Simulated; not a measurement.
# What NbAgO3 (Pm-3m) distorts into, part 2 of 3

Wanted: the energy along a soft mode of NbAgO3 (Pm-3m) and the structure at the end.

DFT PBEsol, scalar-relativistic, plane waves, PAW; PAW set soft_1.

So far, highest frequency on the path or at a solved wavevector (cm⁻¹): step 2 (phonons on a q mesh) 924. Also lowest frequency on the path (cm⁻¹): step 2 -179.

### 5. Energy along the mode, all amplitudes (two of the runs are shown above)

An imaginary frequency means negative curvature, so the energy should fall and then rise again as anharmonic terms take over.

Numbers from this step:

| Item | Value |
| --- | --- |
| depth at the lowest point sampled | 3.166 meV/atom |
| largest atomic shift at that point | 0.08 Å |

Energy from the parent against largest atomic shift:

| largest atomic shift (Å) | energy from the parent (meV/atom) |
| --- | --- |
| 0.0000 | 0 |
| 0.0400 | -1.06 |
| 0.0800 | -3.17 |
| 0.1400 | -2.37 |
| 0.2200 | 23.2 |

Displacement at unit largest shift by atom:

| atom | x (Å) | y (Å) | z (Å) | size |
| --- | --- | --- | --- | --- |
| Nb1 | 0.000 | -0.310 | -0.310 | 0.438 |
| Ag2 | 0.000 | -0.032 | -0.032 | 0.045 |
| O3 | 0.000 | 0.707 | 0.707 | 1.000 |
| O4 | 0.000 | 0.596 | 0.707 | 0.925 |
| O5 | 0.000 | 0.707 | 0.596 | 0.925 |

The lowest of the steps tried is at 0.08 Å, 3.17 meV/atom below the parent; the bottom of the well need not coincide with a step.

### 6. Relaxing from the distorted cell

Starting from the lowest point found, all atoms and the cell are let go, so that strain and other modes of the same symmetry can join in.

File input.yaml:

```yaml
crystal:
  lattice:
    - [3.9502618676, 0.0, 0.0]
    - [0.0, 3.9502618676, 0.0]
    - [0.0, 0.0, 3.9502618676]
  atoms:
    - { symbol: Nb, position: [0.0, -0.0062703273, -0.0062703273] }
    - { symbol: Ag, position: [0.5, 0.4993609718, 0.4993609718] }
    - { symbol: O, position: [0.5, 0.0143202006, 0.0143202006] }
    - { symbol: O, position: [0.0, 0.5120799045, 0.0143202006] }
    - { symbol: O, position: [0.0, 0.0143202006, 0.5120799045] }
kpoints:
  mp_grid: { grid: [8, 8, 8] }
hamiltonian:
  xc: pbesol
  pseudopotentials: { kind: paw, paw: { folder: soft_1 }, xc_functional: pbe }
scf:
  occupations: { method: fixed }
output:
  forces: true
  stress: true
  eigenvalues: true
relax:
  adjacent_minimum: "off"
  f_tol: 0.002
  max_steps: 120
  cell: { stress_tol: 0.03 }
```

Command:

```sh
dft run input.yaml --threads 4 --pin off --max-ram 10240MiB --backend cpu --events-out ev --progress --plain --runs-dir out
```

Numbers of over 12 decimals in the logs are rounded to 6 here.

The log of the run:

```text
[...]
Crystal: 5 atoms, lattice volume = 61.642 Å³
Basis set: ecut = 420 eV, 1213 PW (Γ), exchange–correlation on 54×54×54 points (8 copies of the dense FFT grid, shifted against one another)
Bands: 30, of which v1, the nominal top of the filled ones, is band 25 counted from 1 (24 counted from 0)
Symmetry: 4 space group operations
[...]
k-points: 105 of 512 (time reversal used)
[...]
SCF iter   1: F=—  HF=-13702.992078 eV  |F-HF|=—  |Δ(HF+E_count)|=         —  Δρ=8.24e-2  dr2=4.58e0  ethr=3.10e-3  ⟨swp⟩=4.0  Hψ=10076  notcnv=0  defer=175
[...]
SCF iter   9: F=-13701.857456 eV  HF=-13701.857456 eV  |F-HF|=1.06e-8  |Δ(HF+E_count)|=   2.81e-7  Δρ=5.45e-6  dr2=1.70e-8  ethr=2.00e-10  ⟨swp⟩=9.9  Hψ=13672  notcnv=0
SCF 1 converged in 9 iterations: F = -13701.857456 eV  dr2 = 1.70e-8
[...]
relax step   1: F+E_penalty+E_count = -13701.85745643 eV  Δ(F+E_penalty+E_count) = +0.000e0 eV  max|allowed force component| = 8.689e-2 eV/Å  Δτ_max = 0.0000 Å  P = +0.647 GPa  Ω = 61.642 Å³  (9 SCF iters, dr2 threshold 1.00e-7 eV, accepted)
Crystal: 5 atoms, lattice volume = 61.827 Å³
[...]
iter 1 solved again at ethr=1.55e-6 eV; its pass at ethr=3.10e-3 eV (dr2=7.74e-4 eV) is discarded
[...]
SCF iter   6: F=-13701.861055 eV  HF=-13701.861055 eV  |F-HF|=9.36e-9  |Δ(HF+E_count)|=   1.54e-7  Δρ=9.43e-6  dr2=5.02e-8  ethr=1.00e-9  ⟨swp⟩=4.9  Hψ=11702  notcnv=0
SCF 2 converged in 6 iterations: F = -13701.861055 eV  dr2 = 5.02e-8
relax step   2: F+E_penalty+E_count = -13701.86105502 eV  Δ(F+E_penalty+E_count) = -3.599e-3 eV  max|allowed force component| = 1.374e-1 eV/Å  Δτ_max = 0.0114 Å  P = -0.128 GPa  Ω = 61.827 Å³  energy of the carried Pulay correction = -4.531e-4 eV  (6 SCF iters, dr2 threshold 5.00e-7 eV, accepted)
Crystal: 5 atoms, lattice volume = 61.830 Å³
[...]
SCF iter   6: F=-13701.864393 eV  HF=-13701.864393 eV  |F-HF|=1.23e-7  |Δ(HF+E_count)|=   8.38e-9  Δρ=1.89e-5  dr2=2.01e-7  ethr=1.00e-9  ⟨swp⟩=9.7  Hψ=15860  notcnv=0
SCF 3 converged in 6 iterations: F = -13701.864393 eV  dr2 = 2.01e-7
relax step   3: F+E_penalty+E_count = -13701.86439266 eV  Δ(F+E_penalty+E_count) = -3.338e-3 eV  max|allowed force component| = 1.871e-1 eV/Å  Δτ_max = 0.0343 Å  P = -0.119 GPa  Ω = 61.830 Å³  energy of the carried Pulay correction = -4.606e-4 eV  (6 SCF iters, dr2 threshold 5.00e-7 eV, accepted)
[... from here on, the SCF cycles and remarks between the steps are left out ...]
relax step   4: F+E_penalty+E_count = -13701.86727591 eV  Δ(F+E_penalty+E_count) = -2.883e-3 eV  max|allowed force component| = 2.052e-1 eV/Å  Δτ_max = 0.0288 Å  P = -0.321 GPa  Ω = 61.962 Å³  energy of the carried Pulay correction = -7.846e-4 eV  (6 SCF iters, dr2 threshold 5.00e-7 eV, accepted)
relax step   5: F+E_penalty+E_count = -13701.87173637 eV  Δ(F+E_penalty+E_count) = -4.460e-3 eV  max|allowed force component| = 1.059e-1 eV/Å  Δτ_max = 0.0394 Å  P = -0.099 GPa  Ω = 62.119 Å³  energy of the carried Pulay correction = -1.168e-3 eV  (6 SCF iters, dr2 threshold 5.00e-7 eV, accepted)
relax step   6: F+E_penalty+E_count = -13701.87264118 eV  Δ(F+E_penalty+E_count) = -9.048e-4 eV  max|allowed force component| = 1.545e-2 eV/Å  Δτ_max = 0.0261 Å  P = -0.347 GPa  Ω = 62.239 Å³  energy of the carried Pulay correction = -1.459e-3 eV  (6 SCF iters, dr2 threshold 5.00e-7 eV, accepted)
relax step   7: F+E_penalty+E_count = -13701.87316805 eV  Δ(F+E_penalty+E_count) = -5.269e-4 eV  max|allowed force component| = 6.132e-2 eV/Å  Δτ_max = 0.0135 Å  P = +0.528 GPa  Ω = 61.978 Å³  energy of the carried Pulay correction = -8.241e-4 eV  (6 SCF iters, dr2 threshold 5.00e-7 eV, rejected (line search))
relax step   8: F+E_penalty+E_count = -13701.87327137 eV  Δ(F+E_penalty+E_count) = -6.302e-4 eV  max|allowed force component| = 5.210e-3 eV/Å  Δτ_max = 0.0029 Å  P = -0.087 GPa  Ω = 62.131 Å³  energy of the carried Pulay correction = -1.197e-3 eV  (9 SCF iters, accepted)
relax step   9: F+E_penalty+E_count = -13701.87339402 eV  Δ(F+E_penalty+E_count) = -1.226e-4 eV  max|allowed force component| = 2.248e-3 eV/Å  Δτ_max = 0.0015 Å  P = +0.042 GPa  Ω = 62.087 Å³  energy of the carried Pulay correction = -1.089e-3 eV  (4 SCF iters, dr2 threshold 4.08e-8 eV, accepted)
relax step  10: F+E_penalty+E_count = -13701.87336716 eV  Δ(F+E_penalty+E_count) = +2.685e-5 eV  max|allowed force component| = 2.847e-4 eV/Å  Δτ_max = 0.0008 Å  P = -0.001 GPa  Ω = 62.099 Å³  energy of the carried Pulay correction = -1.119e-3 eV  (4 SCF iters, dr2 threshold 9.05e-9 eV, accepted)
relax step  11: F+E_penalty+E_count = -13701.87484910 eV  Δ(F+E_penalty+E_count) = -1.482e-3 eV  max|allowed force component| = 3.767e-4 eV/Å  Δτ_max = 0.0000 Å  P = +0.033 GPa  Ω = 62.099 Å³  stress off target by 6.69e-2 GPa  SCF on the basis re-selected at this cell (its energy is not comparable with the rows above)  (7 SCF iters)
relax step  12: F+E_penalty+E_count = -13701.87481415 eV  Δ(F+E_penalty+E_count) = +3.495e-5 eV  max|allowed force component| = 6.275e-4 eV/Å  Δτ_max = 0.0007 Å  P = -0.012 GPa  Ω = 62.118 Å³  energy of the carried Pulay correction = -4.394e-5 eV  (5 SCF iters, dr2 threshold 1.12e-8 eV, accepted)
[...]
SCF iter   1: F=—  HF=-13701.875133 eV  |F-HF|=—  |Δ(HF+E_count)|=         —  Δρ=9.38e-6  dr2=1.21e-8  ethr=9.33e-8  ⟨swp⟩=3.4  Hψ=19016  notcnv=0  defer=314
eigensolver tolerance schedule: the retry pair's looser diagonalisation over-reported the residual by 3846.82 of it (diagonalisation noise at 0.13 of the residual, at the tolerance the schedule requests for it); recorded, not acted on — ethr = c·dr2/N_el stays at c = 1.0e-1
[...]
SCF iter   2: F=—  HF=-13701.874857 eV  |F-HF|=—  |Δ(HF+E_count)|=   2.76e-4  Δρ=4.10e-6  dr2=3.19e-9  ethr=2.43e-11  ⟨swp⟩=3.5  Hψ=8066  notcnv=0  defer=169
[...]
SCF iter   6: F=-13701.874857 eV  HF=-13701.874857 eV  |F-HF|=0.00e0  |Δ(HF+E_count)|=  1.09e-11  Δρ=1.27e-7  dr2=2.63e-12  ethr=1.00e-12  ⟨swp⟩=10.4  Hψ=15402  notcnv=0
SCF 13 converged in 6 iterations: F = -13701.874857 eV  dr2 = 2.63e-12
relax step  13: F+E_penalty+E_count = -13701.87485697 eV  Δ(F+E_penalty+E_count) = -4.282e-5 eV  max|allowed force component| = 6.235e-4 eV/Å  Δτ_max = 0.0000 Å  P = -0.011 GPa  Ω = 62.118 Å³  stress off target by 2.58e-2 GPa  SCF on the basis re-selected at this cell (its energy is not comparable with the rows above)  (6 SCF iters)
[...]
SCF converged after 6 iterations
Free energy (F): -13701.874857 eV
[...]
Internal energy: -13701.874857 eV  (E = F + TS)
E sigma→0 (E₀):  -13701.874857 eV
Fermi energy:    10.549439 eV
[...]
--- Forces (eV/Å), atoms counted from 1 ---
  atom   1  Nb     0.00000000    -0.00030575    -0.00030575
  atom   2  Ag     0.00000000    -0.00014779    -0.00014779
  atom   3  O      0.00000000     0.00062348     0.00062348
  atom   4  O      0.00000000     0.00004442    -0.00021436
  atom   5  O      0.00000000    -0.00021436     0.00004442
  max |Σ_I F_I| component: 3.85e-9 eV/Å
--- Stress (GPa, compression-positive) ---
       -0.025778      -0.000000       0.000000
       -0.000000      -0.003468      -0.001645
        0.000000      -0.001645      -0.003468
  P = ⅓ Tr σ = -0.0109 GPa (-0.109 kbar)
--- Band table (eV; the first three rows and the last of 105) ---
  k-point 0: bands = [... 21 lower, 9.2114, 9.3503, 9.4270, 9.5372, 12.2032, 12.4577, 12.9510, 13.1477, ... 1 higher]
  k-point 1: bands = [... 21 lower, 9.2146, 9.5135, 9.5966, 9.7473, 12.5743, 12.6008, 13.1567, 13.3094, ... 1 higher]
  k-point 2: bands = [... 21 lower, 9.1931, 9.8808, 9.9265, 10.0662, 12.7170, 13.4725, 13.7961, 13.8921, ... 1 higher]
  k-point 104: bands = [... 21 lower, 9.2759, 10.1711, 10.2267, 10.3308, 13.6988, 15.7023, 15.8766, 15.9254, ... 1 higher]
--- Relaxed structure (11 steps of the walk, 10 accepted, 2 SCFs on fresh bases) ---
  F+E_penalty+E_count = -13701.87485697 eV   max|allowed force component| = 6.235e-4 eV/Å   (the final SCF, on the basis selected at the relaxed cell)
  cell:  # Å, volume = 62.1180 Å³
    - [3.909839, 0, 0]
    - [0, 3.985926, 0.00225152]
    - [0, 0.00225152, 3.985926]
  atoms:
    - { symbol: Nb, position: [0, -0.015044, -0.015044] }
    - { symbol: Ag, position: [0.5, 0.485665, 0.485665] }
    - { symbol: O, position: [0.5, 0.029866, 0.029866] }
    - { symbol: O, position: [0, 0.515539, 0.017784] }
    - { symbol: O, position: [0, 0.017784, 0.515539] }
```

Elapsed: 70 s, on 4 threads of Arm Neoverse V2, shared host; peak memory 0.53 GiB.

The steps of the relaxation:

| step | energy less that of the first step (eV) | largest force component (eV/Å) | pressure (GPa) | volume (Å³) |
| --- | --- | --- | --- | --- |
| 1 | 0.0000 | 0.0869 | 0.65 | 61.64 |
| 2 | -0.0036 | 0.1374 | -0.13 | 61.83 |
| 3 | -0.0069 | 0.1871 | -0.12 | 61.83 |
| 4 | -0.0098 | 0.2052 | -0.32 | 61.96 |
| 5 | -0.0143 | 0.1059 | -0.10 | 62.12 |
| 6 | -0.0152 | 0.0154 | -0.35 | 62.24 |
| 7 | -0.0157 | 0.0613 | 0.53 | 61.98 |
| 8 | -0.0158 | 0.0052 | -0.09 | 62.13 |
| 9 | -0.0159 | 0.0022 | 0.04 | 62.09 |
| 10 | -0.0159 | 0.0003 | 0.00 | 62.10 |
| 11* | -0.0174 | 0.0004 | 0.03 | 62.10 |
| 12 | -0.0174 | 0.0006 | -0.01 | 62.12 |
| 13* | -0.0174 | 0.0006 | -0.01 | 62.12 |

Relaxation steps marked * repeat the geometry before them on a plane-wave basis chosen anew for their cell, so energy and pressure can jump there. Relaxation step 7 was tried and not accepted.

Forces are held to the 4 operations that the run works with; a distortion that breaks them can't arise in this run.

| conventional cell, symmetrised | before | after | change |
| --- | --- | --- | --- |
| a (Å) | 3.950 | 3.910 | -1.0 % |
| b (Å) | 5.587 | 5.634 | +0.8 % |
| c (Å) | 5.587 | 5.640 | +1.0 % |
| volume (Å³/atom) | 12.33 | 12.42 | +0.8 % |

The atoms that moved most (Å, as changes of fractional coordinates times the final cell):

| atom | dx | dy | dz | length |
| --- | --- | --- | --- | --- |
| O3 | 0.000 | 0.062 | 0.062 | 0.088 |
| Ag2 | 0.000 | -0.055 | -0.055 | 0.077 |
| Nb1 | 0.000 | -0.035 | -0.035 | 0.049 |
| O4 | 0.000 | 0.014 | 0.014 | 0.020 |
| O5 | 0.000 | 0.014 | 0.014 | 0.020 |

The relaxed structure:

```xyz
5
Lattice="3.9098 0.0000 0.0000 0.0000 3.9859 0.0023 0.0000 0.0023 3.9859" Properties=species:S:1:pos:R:3 pbc="T T T"
Nb    0.0000   -0.0600   -0.0600
Ag    1.9549    1.9369    1.9369
O     1.9549    0.1191    0.1191
O     0.0000    2.0549    0.0720
O     0.0000    0.0720    2.0549
```

Numbers from this step:

- pressure: -0.01090 GPa
- gap on the k-mesh: 1.654 eV
- volume per atom: 12.42 Å³

The distorted start has space group Amm2; the relaxation ends in Amm2.

### 7. The new phase in its own primitive cell

The relaxed structure is symmetrised, reduced to its primitive cell and relaxed tightly, as its phonons need.

input.yaml, the sections that differ from step 6:

```yaml
crystal:
  lattice:
    - [3.9098385883, 0.0, 0.0]
    - [0.0, 2.8168834169, 2.8200675429]
    - [0.0, -2.8168834169, 2.8200675429]
  atoms:
    - { symbol: Nb, position: [0.0, 0.9849559153, 0.9849559153] }
    - { symbol: Ag, position: [0.5, 0.4856650698, 0.4856650698] }
    - { symbol: O, position: [0.5, 0.0298664234, 0.0298664234] }
    - { symbol: O, position: [0.0, 0.5155392389, 0.0177843028] }
    - { symbol: O, position: [0.0, 0.0177843028, 0.5155392389] }
relax:
  adjacent_minimum: "off"
  f_tol: 0.001
  max_steps: 60
  cell: { stress_tol: 0.01 }
# kpoints, hamiltonian, scf, output: as in step 6
```

The log of the run:

```text
[...]
Crystal: 5 atoms, lattice volume = 62.118 Å³
Basis set: ecut = 420 eV, 1229 PW (Γ), exchange–correlation on 54×54×54 points (8 copies of the dense FFT grid, shifted against one another)
Bands: 30, of which v1, the nominal top of the filled ones, is band 25 counted from 1 (24 counted from 0)
Symmetry: 4 space group operations
[...]
k-points: 105 of 512 (time reversal used)
[...]
cell:  # Å, volume = 62.1138 Å³
    - [3.909608, 0.0, 0.0]
    - [0.0, 2.816909, 2.820019]
    - [0.0, -2.816909, 2.820019]
  atoms:
    - { symbol: Nb, position: [0.0, 0.984949, 0.984949] }
    - { symbol: Ag, position: [0.5, 0.485668, 0.485668] }
    - { symbol: O, position: [0.5, 0.029891, 0.029891] }
    - { symbol: O, position: [0.0, 0.515533, 0.017770] }
    - { symbol: O, position: [0.0, 0.017770, 0.515533] }
[key lines of the parts left out:]
SCF converged after 8 iterations
Free energy (F): -13701.874858 eV
Fermi energy:    10.550536 eV
P = ⅓ Tr σ = 0.0011 GPa (0.011 kbar)
```

Run time: 17 s. Hardware: 4 threads; peak memory 0.53 GiB.

Little changed from the start: no atom moved by 0.005 Å and no cell edge by 0.1 %.

Numbers from this step:

- pressure: 0.001084 GPa
- direct gap on mesh: 2.397 eV

The largest force component left is 0.87 meV/Å and the pressure is 0.001 GPa, within the tolerances set. The cell now holds 12.42 Å³/atom.

(Continued in part 3 of 3.)

[Logs are printed without paths, hosts, clocks, repeated set-up lines and the standing remarks that a program may print on its own settings, such as how far it seeks lower states.]

[Hosts, paths, dates, database ids (printed as entryN), source tags and the programs' standing remarks are cut or masked in the printed files.]
